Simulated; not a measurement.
# Te2Pd (model structure) sheet: optical absorption, part 2 of 2

A sheet has no bulk dielectric constant, so the results for Te2Pd (model structure) are given per area. The structure is a model built here, which may or may not match a known phase.

DFT, PBE, plane-wave PAW, default files, scalar-relativistic, independent-particle optical response without local fields.

So far: Starting point; Relaxation.

### 3. Ground state and bands

First the ground state: is it a metal or has it a gap?

This step: DFT, PBE, plane-wave PAW, default files, scalar-relativistic, ground state.

The cell differs from the one that the last finished run ended in (c 29.035 → 17.760 Å).

input.yaml reads:

```yaml
crystal:
  lattice:
    - [4.0279891935, -2.9e-09, 0.0]
    - [-2.0139945942, 3.4883409692, 0.0]
    - [0.0, 0.0, 17.76]
  atoms:
    - { symbol: Te, position: [0.0, 0.0, 0.5777370547] }
    - { symbol: Te, position: [0.6666666667, 0.3333333333, 0.4222629453] }
    - { symbol: Pd, position: [0.3333333333, 0.6666666667, 0.5] }
kpoints:
  mp_grid: { grid: [8, 8, 1] }
  band_path:
    path:
      - [0.0, 0.0, 0.0]
      - [0.5, 0.0, 0.0]
      - [0.33333333, 0.33333333, 0.0]
      - [0.0, 0.0, 0.0]
    npoints: 20
scf:
  occupations: { method: fermi_dirac, width: 0.05 }
  n_extra_bands: 7
hamiltonian:
  xc: pbe
  pseudopotentials: { kind: paw }
output:
  forces: true
  stress: true
  populations: true
  write_bands: true
  write_density: true
  write_potential: true
  elf: true
  volumetric_format: npy
```

Started as:

```console
$ dft run input.yaml --threads 4 --pin off --max-ram 8192MiB --backend cpu --events-out ev --progress --plain --runs-dir out
```

Numbers of over 12 decimals in the logs are rounded to 6 here.

The program printed:

```text
[...]
Crystal: 3 atoms, lattice volume = 249.546 Å³
Basis set: ecut = 420 eV, 4895 PW (Γ), exchange–correlation on 54×54×240 points (8 copies of the dense FFT grid, shifted against one another)
Bands: 32, of which v1, the nominal top of the filled ones, is band 25 counted from 1 (24 counted from 0)
Symmetry: 12 space group operations
[...]
k-points: 10 of 64
[...]
SCF iter   1: F=—  HF=-20933.498170 eV  |F-HF|=—  |Δ(HF+E_count)|=         —  Δρ=2.33e-3  dr2=2.48e-2  ethr=1.77e-3  ⟨swp⟩=9.1  Hψ=1655  notcnv=0  defer=4
[...]
SCF iter   7: F=-20933.496316 eV  HF=-20933.496316 eV  |F-HF|=2.98e-9  |Δ(HF+E_count)|=   2.46e-8  Δρ=2.66e-6  dr2=1.77e-8  ethr=2.00e-10  ⟨swp⟩=17.1  Hψ=2369  notcnv=0
SCF 1 converged in 7 iterations: F = -20933.496316 eV  dr2 = 1.77e-8
[...]
NSCF: frozen V_eff on 61 k-points
WARN: The output density's exchange-correlation potential varies sharply where the density is thin. Do not read a vacuum level from v_tot or v_xc, or from such a field of the output density. On a cell that repeats whose density bears no net charge and no dipole along the vacuum's axis use v_es (v_loc + v_h of the components); under efield.dipole_correction with no amplitude use v_es + v_field, which holds any externa [...]
SCF converged after 7 iterations
Free energy (F): -20933.496316 eV
[...]
Internal energy: -20933.493653 eV  (E = F + TS)
E sigma→0 (E₀):  -20933.494984 eV
Entropy (-TS):   -0.002662 eV (-0.887 meV/atom)
Fermi energy:    0.581861 eV
[...]
--- Forces (eV/Å), atoms counted from 1 ---
  atom   1  Te    -0.00000000     0.00000000    -0.00805332
  atom   2  Te     0.00000000    -0.00000000     0.00805332
  atom   3  Pd     0.00000000    -0.00000000     0.00000000
  max |Σ_I F_I| component: 2.89e-19 eV/Å
--- Stress (GPa, compression-positive) ---
       -0.022274       0.000000      -0.000000
        0.000000      -0.022274      -0.000000
       -0.000000      -0.000000      -0.014285
  P = ⅓ Tr σ = -0.0196 GPa (-0.196 kbar)
--- Band table (eV; the first three rows and the last of 10) ---
  k-point 0: bands = [... 21 lower, -1.4913, -0.2149, 0.4668, 0.4668, 2.1279, 2.1279, 4.2920, 4.5452, ... 3 higher]
  k-point 1: bands = [... 21 lower, -1.6604, -0.2238, 0.0479, 0.2372, 1.3311, 2.0145, 4.5821, 4.8672, ... 3 higher]
  k-point 2: bands = [... 21 lower, -2.1042, -1.1333, -0.4041, -0.0760, 0.7912, 1.9275, 4.7594, 5.2815, ... 3 higher]
  k-point 9: bands = [... 21 lower, -2.7264, -2.1627, -1.4387, -1.3660, 0.9561, 1.2760, 5.4256, 6.6456, ... 3 higher]
--- Löwdin populations: 3 sites ---
  site symbol       q [e]
     0     Te     16.2883
     1     Te     16.2883
     2     Pd     17.1311
  spilling = 0.005845 (of n_electrons = 50.000000)
```

Wall time 5.5 s (4 threads of AMD EPYC 7R43, shared host); peak memory 0.67 GiB; 19 s of CPU time.

Numbers from this step:

* free energy: -20933.4963 eV
* Fermi energy: 0.5819 eV
* gap by band count: 0.3197 eV
* electrons: 50
* symmetry operations: 12
* gap on the path: 0.2554 eV
* least direct gap on the path: 0.5535 eV

There is a gap, 0.26 eV on the path, so no carriers' term is needed. The cell is left with forces up to 0.01 eV/Å after its relaxation.

Electronic bands along the path, in eV, zero at the Fermi level; v1 is the highest filled band, c1 the lowest empty one:

| point | v4 | v3 | v2 | v1 | c1 | c2 | c3 | c4 |
| --- | --- | --- | --- | --- | --- | --- | --- | --- |
| Γ | -2.07 | -0.80 | -0.12 | -0.12 | 1.55 | 1.55 | 3.71 | 3.96 |
| halfway | -2.69 | -1.72 | -0.99 | -0.66 | 0.21 | 1.35 | 4.18 | 4.70 |
| M | -3.22 | -2.74 | -2.15 | -1.75 | 0.93 | 1.37 | 3.51 | 4.93 |
| halfway | -3.25 | -3.05 | -2.00 | -1.76 | 0.60 | 0.85 | 4.40 | 5.86 |
| K | -3.34 | -2.51 | -2.11 | -2.11 | 0.48 | 0.48 | 4.90 | 6.34 |
| halfway | -2.87 | -1.77 | -1.71 | -0.52 | 0.48 | 0.73 | 4.78 | 4.80 |
| Γ | -2.07 | -0.80 | -0.12 | -0.12 | 1.55 | 1.55 | 3.71 | 3.96 |

Valence density in the ca plane at fractional y = 0.000, with atoms of Te within 0.2 Å of it. It is the smooth field of the valence electrons, not physical close to the nuclei.

Ten steps, logarithmic in the rise over the least value, from '0' (0 e/Å³) to '9' (14 e/Å³), each cell a mean:
```
00000000000000000000012479852100000000000000
00000000000000000001111345531000000000000000
00000000000000000111112222211000000000000000
00000000000000001222222211100000000000000000
00000000000000001222222211000000000000000000
00000000000000001122222211110000000000000000
00000000000000000111111233321000000000000000
00000000000000000000012367642100000000000000
00000000000000000000012489952100000000000000
```
Atoms in or near the plane, at fractional coordinates: Te at (0.58, 0.00).

Electrostatic potential energy in the ca plane at fractional y = 0.000, with atoms of Te within 0.2 Å of it. With pseudopotentials it is smooth inside the atoms' cores, unlike the true potential.

Ten even steps from '0' (-11 eV) to '9' (5 eV), each cell a mean:
```
99999999999999999999985059813899999999999999
99999999999999999888887202016899999999999999
99999999999999998777777643468999999999999999
99999999999999998644556778899999999999999999
99999999999999997533555688999999999999999999
99999999999999998655666777789999999999999999
99999999999999999877887521147999999999999999
99999999999999999989986126305899999999999999
99999999999999999999984079913899999999999999
```
Atoms in or near the plane, at fractional coordinates: Te at (0.58, 0.00).

### 4. Spectrum

The spectrum is a sum over vertical transitions between filled and empty bands at the fixed density, so many empty bands are needed.

This step: DFT, PBE, plane-wave PAW, default files, scalar-relativistic, independent-particle optical response without local fields.

input.yaml, the sections that differ from step 3:

```yaml
kpoints:
  mp_grid: { grid: [8, 8, 1] }
scf:
  occupations: { method: gaussian, width: 0.02 }
output:
  optics:
    e_range: [0, 10]
    de: 0.05
    sigma: 0.1
    nscf_kmesh: { grid: [15, 15, 1] }
    bands: { spectra_wanted_up_to: 10 }
# crystal, hamiltonian: as in step 3
```

The program printed:

```text
[...]
Crystal: 3 atoms, lattice volume = 249.546 Å³
Basis set: ecut = 420 eV, 4895 PW (Γ)
Bands: 30, of which v1, the nominal top of the filled ones, is band 25 counted from 1 (24 counted from 0)
Symmetry: 12 space group operations
[...]
k-points: 10 of 64
[...]
SCF iter   1: F=—  HF=-20933.497770 eV  |F-HF|=—  |Δ(HF+E_count)|=         —  Δρ=2.42e-3  dr2=2.63e-2  ethr=1.77e-3  ⟨swp⟩=9.9  Hψ=1563  notcnv=0
[...]
SCF iter  10: F=-20933.495711 eV  HF=-20933.495711 eV  |F-HF|=2.18e-11  |Δ(HF+E_count)|=  7.28e-12  Δρ=2.86e-8  dr2=2.56e-12  ethr=1.00e-12  ⟨swp⟩=9.6  Hψ=1132  notcnv=0
SCF 1 converged in 10 iterations: F = -20933.495711 eV  dr2 = 2.56e-12
[...]
output.optics: what the bands over the 55 summed would add to eps1, eps2 and the energy-loss function is held between a lower and an upper bound (10 Lanczos steps). eps1, eps2 and their loss function (loss_summed_bands) are given on every row as the summed bands alone make them. Along an axis, on a row where the two bounds hold the loss function to about 1 % of the greater of itself and 0.5 % of |1/eps|, its cell (loss_completed) is given, with the completed eps1 and eps2 that it is formed of (a cell that is left empty reads nan in the table and null in the record). The two bounds hold it so along every axis on all 201 rows up to 10.000 eV. [rest of the remark cut]
SCF converged after 10 iterations
Free energy (F): -20933.495711 eV
[...]
Internal energy: -20933.495711 eV  (E = F + TS)
E sigma→0 (E₀):  -20933.495711 eV
Fermi energy:    0.628612 eV
[...]
--- Band table (eV; the first three rows and the last of 10) ---
  k-point 0: bands = [... 21 lower, -1.4901, -0.2128, 0.4700, 0.4700, 2.1303, 2.1303, 4.2926, 4.5470, ... 1 higher]
  k-point 1: bands = [... 21 lower, -1.6589, -0.2212, 0.0501, 0.2403, 1.3335, 2.0170, 4.5826, 4.8686, ... 1 higher]
  k-point 2: bands = [... 21 lower, -2.1025, -1.1316, -0.4013, -0.0735, 0.7930, 1.9301, 4.7614, 5.2829, ... 1 higher]
  k-point 9: bands = [... 21 lower, -2.7257, -2.1604, -1.4371, -1.3638, 0.9583, 1.2779, 5.4273, 6.6470, ... 1 higher]
```

Wall time 43 s (4 threads); peak memory 1.2 GiB; 2.7 min of CPU time.

This step gave:

- static polarisability along x: 22.90 Å
- onset (0.5 % absorbance, or the direct gap if higher): 0.5532 eV
- strongest absorbance peak: 1.028 eV
- peak absorbance: 17.76 %
- least direct gap on the mesh: 0.5532 eV
- bands summed: 55
- spectra valid up to: 14.45 eV
- program's estimate of the k-sum error in Im epsilon: 0.06 %
- electrons in the f-sum: 19.52

The absorbance of the free sheet, E ∥ x or y has structure finer than the step of the table below, so its rows give means over 0.25 eV, whole bins alone (the curve runs from 0 to 10 eV). Peaks (eV: height): 1.050: 17.7, 2.250: 11.7, 3.000: 12.5, 5.650: 15.0, 6.150: 12.5, 8.750: 9.79, 9.750: 11.8.

Absorbance of the free sheet, E ∥ x or y against photon energy; means over each step:

photon energy (eV), absorbance of the free sheet, E ∥ x or y (%) and a bar:
```
     0.25        0.0 
     0.50        3.2 ######
     0.75       10.9 ####################
     1.00       16.7 ##############################
     1.25       13.9 #########################
     1.50       11.6 #####################
     1.75       11.3 ####################
     2.00        9.4 #################
     2.25       11.1 ####################
     2.50       10.2 ##################
     2.75        8.2 ###############
     3.00       11.3 ####################
     3.25        4.8 #########
     3.50        2.7 #####
     3.75        3.1 ######
     4.00        5.1 #########
     4.25        5.6 ##########
     4.50        2.2 ####
     4.75        4.0 #######
     5.00        6.4 ############
     5.25       11.1 ####################
     5.50       13.3 ########################
     5.75       13.1 ########################
     6.00       11.1 ####################
     6.25       11.3 ####################
     6.50        9.2 #################
     6.75        8.9 ################
     7.00        9.3 #################
     7.25        7.7 ##############
     7.50        6.8 ############
     7.75        6.6 ############
     8.00        5.9 ###########
     8.25        6.3 ###########
     8.50        7.9 ##############
     8.75        9.4 #################
     9.00        7.9 ##############
     9.25        7.8 ##############
     9.50       10.3 ###################
     9.75       11.5 #####################
```

Table of Im polarisability per area, E ∥ x or y by photon energy; read off at these points:

| photon energy (eV) | Im polarisability per area, E ∥ x or y (Å) |
| --- | --- |
| 0.250 | 3.6e-4 |
| 0.500 | 7.46 |
| 0.750 | 24.7 |
| 1.000 | 34.0 |
| 1.250 | 20.4 |
| 1.500 | 13.2 |
| 1.750 | 11.5 |
| 2.000 | 7.94 |
| 2.250 | 9.26 |
| 2.500 | 7.59 |
| 2.750 | 4.78 |
| 3.000 | 7.50 |
| 3.250 | 1.95 |
| 3.500 | 1.26 |
| 3.750 | 1.30 |
| 4.000 | 1.96 |
| 4.250 | 2.38 |
| 4.500 | 0.655 |
| 4.750 | 1.37 |
| 5.000 | 2.06 |
| 5.250 | 3.96 |
| 5.500 | 4.33 |
| 5.650 | 4.95 |
| 5.750 | 4.21 |
| 6.000 | 3.16 |
| 6.250 | 3.18 |
| 6.500 | 2.44 |
| 6.750 | 2.21 |
| 7.000 | 2.31 |
| 7.250 | 1.82 |
| 7.500 | 1.53 |
| 7.750 | 1.48 |
| 8.000 | 1.17 |
| 8.250 | 1.21 |
| 8.500 | 1.62 |
| 8.750 | 1.95 |
| 9.000 | 1.47 |
| 9.250 | 1.38 |
| 9.500 | 1.93 |
| 9.750 | 2.16 |
| 10.000 | 1.45 |

Re polarisability per area, E ∥ x or y against photon energy:

| photon energy (eV) | Re polarisability per area, E ∥ x or y (Å) |
| --- | --- |
| 0.00 | 22.9 |
| 0.25 | 24.9 |
| 0.50 | 38.2 |
| 0.75 | 23.4 |
| 1.00 | 8.86 |
| 1.25 | -4.33 |
| 1.50 | -1.33 |
| 1.75 | -4.49 |
| 2.00 | -2.22 |
| 2.25 | -1.73 |
| 2.50 | -3.53 |
| 2.75 | -2.10 |
| 3.00 | -2.89 |
| 3.25 | -4.83 |
| 3.50 | -2.00 |
| 3.75 | -0.633 |
| 4.00 | 0.202 |
| 4.25 | -1.50 |
| 4.50 | 0.0951 |
| 4.75 | 1.34 |
| 5.00 | 1.88 |
| 5.25 | 1.85 |
| 5.50 | 0.813 |
| 5.75 | -1.20 |
| 6.00 | -0.480 |
| 6.25 | -1.40 |
| 6.50 | -1.27 |
| 6.75 | -0.928 |
| 7.00 | -1.21 |
| 7.25 | -1.40 |
| 7.50 | -0.949 |
| 7.75 | -0.955 |
| 8.00 | -0.509 |
| 8.25 | -0.474 |
| 8.50 | -0.0871 |
| 8.75 | -0.508 |
| 9.00 | -0.661 |
| 9.25 | -0.326 |
| 9.50 | -0.292 |
| 9.75 | -0.865 |
| 10.00 | -1.34 |

### 5. What came out

```
gap on the path                                       : 0.255 eV
least direct gap on the path                          : 0.553 eV
static polarisability along x                         : 22.9 Å
onset (0.5 % absorbance, or the direct gap if higher) : 0.553 eV
strongest absorbance peak                             : 1.03 eV
peak absorbance                                       : 17.8 %
```

**Reading.** At this level (PBE, independent particles) the Te2Pd sheet has a static in-plane polarisability of 22.90 Å and absorbs 11.7 % of green light at normal incidence. The gap is indirect (0.26 eV), so absorption without phonons can begin only at the direct gap of 0.55 eV. Lines 0.1 eV wide carry a tail of absorption under the direct gap, past the threshold already at 0.43 eV. In the base run the highest peak of the absorbance is 17.8 % of normally incident light, at 1.03 eV (E ∥ x, up to 10 eV). Excitons and phonon-assisted transitions are missing, and so are local fields; PBE gaps are as a rule too small, which pulls the onset down and the polarisability up. In the base run ε includes the program's bounded estimate of what the bands above those summed add. Spin-orbit coupling is left out although heavy atoms are present. In the base run the cell is 17.8 Å high, and the in-plane polarisability is (ε − 1) times that height over 4π; a run in another cell uses its own height.

[Logs are printed without paths, hosts, clocks, repeated set-up lines and the standing remarks that a program may print on its own settings, such as how far it seeks lower states.]

[Hosts, paths, dates, database ids (printed as entryN), source tags and the programs' standing remarks are cut or masked in the printed files.]
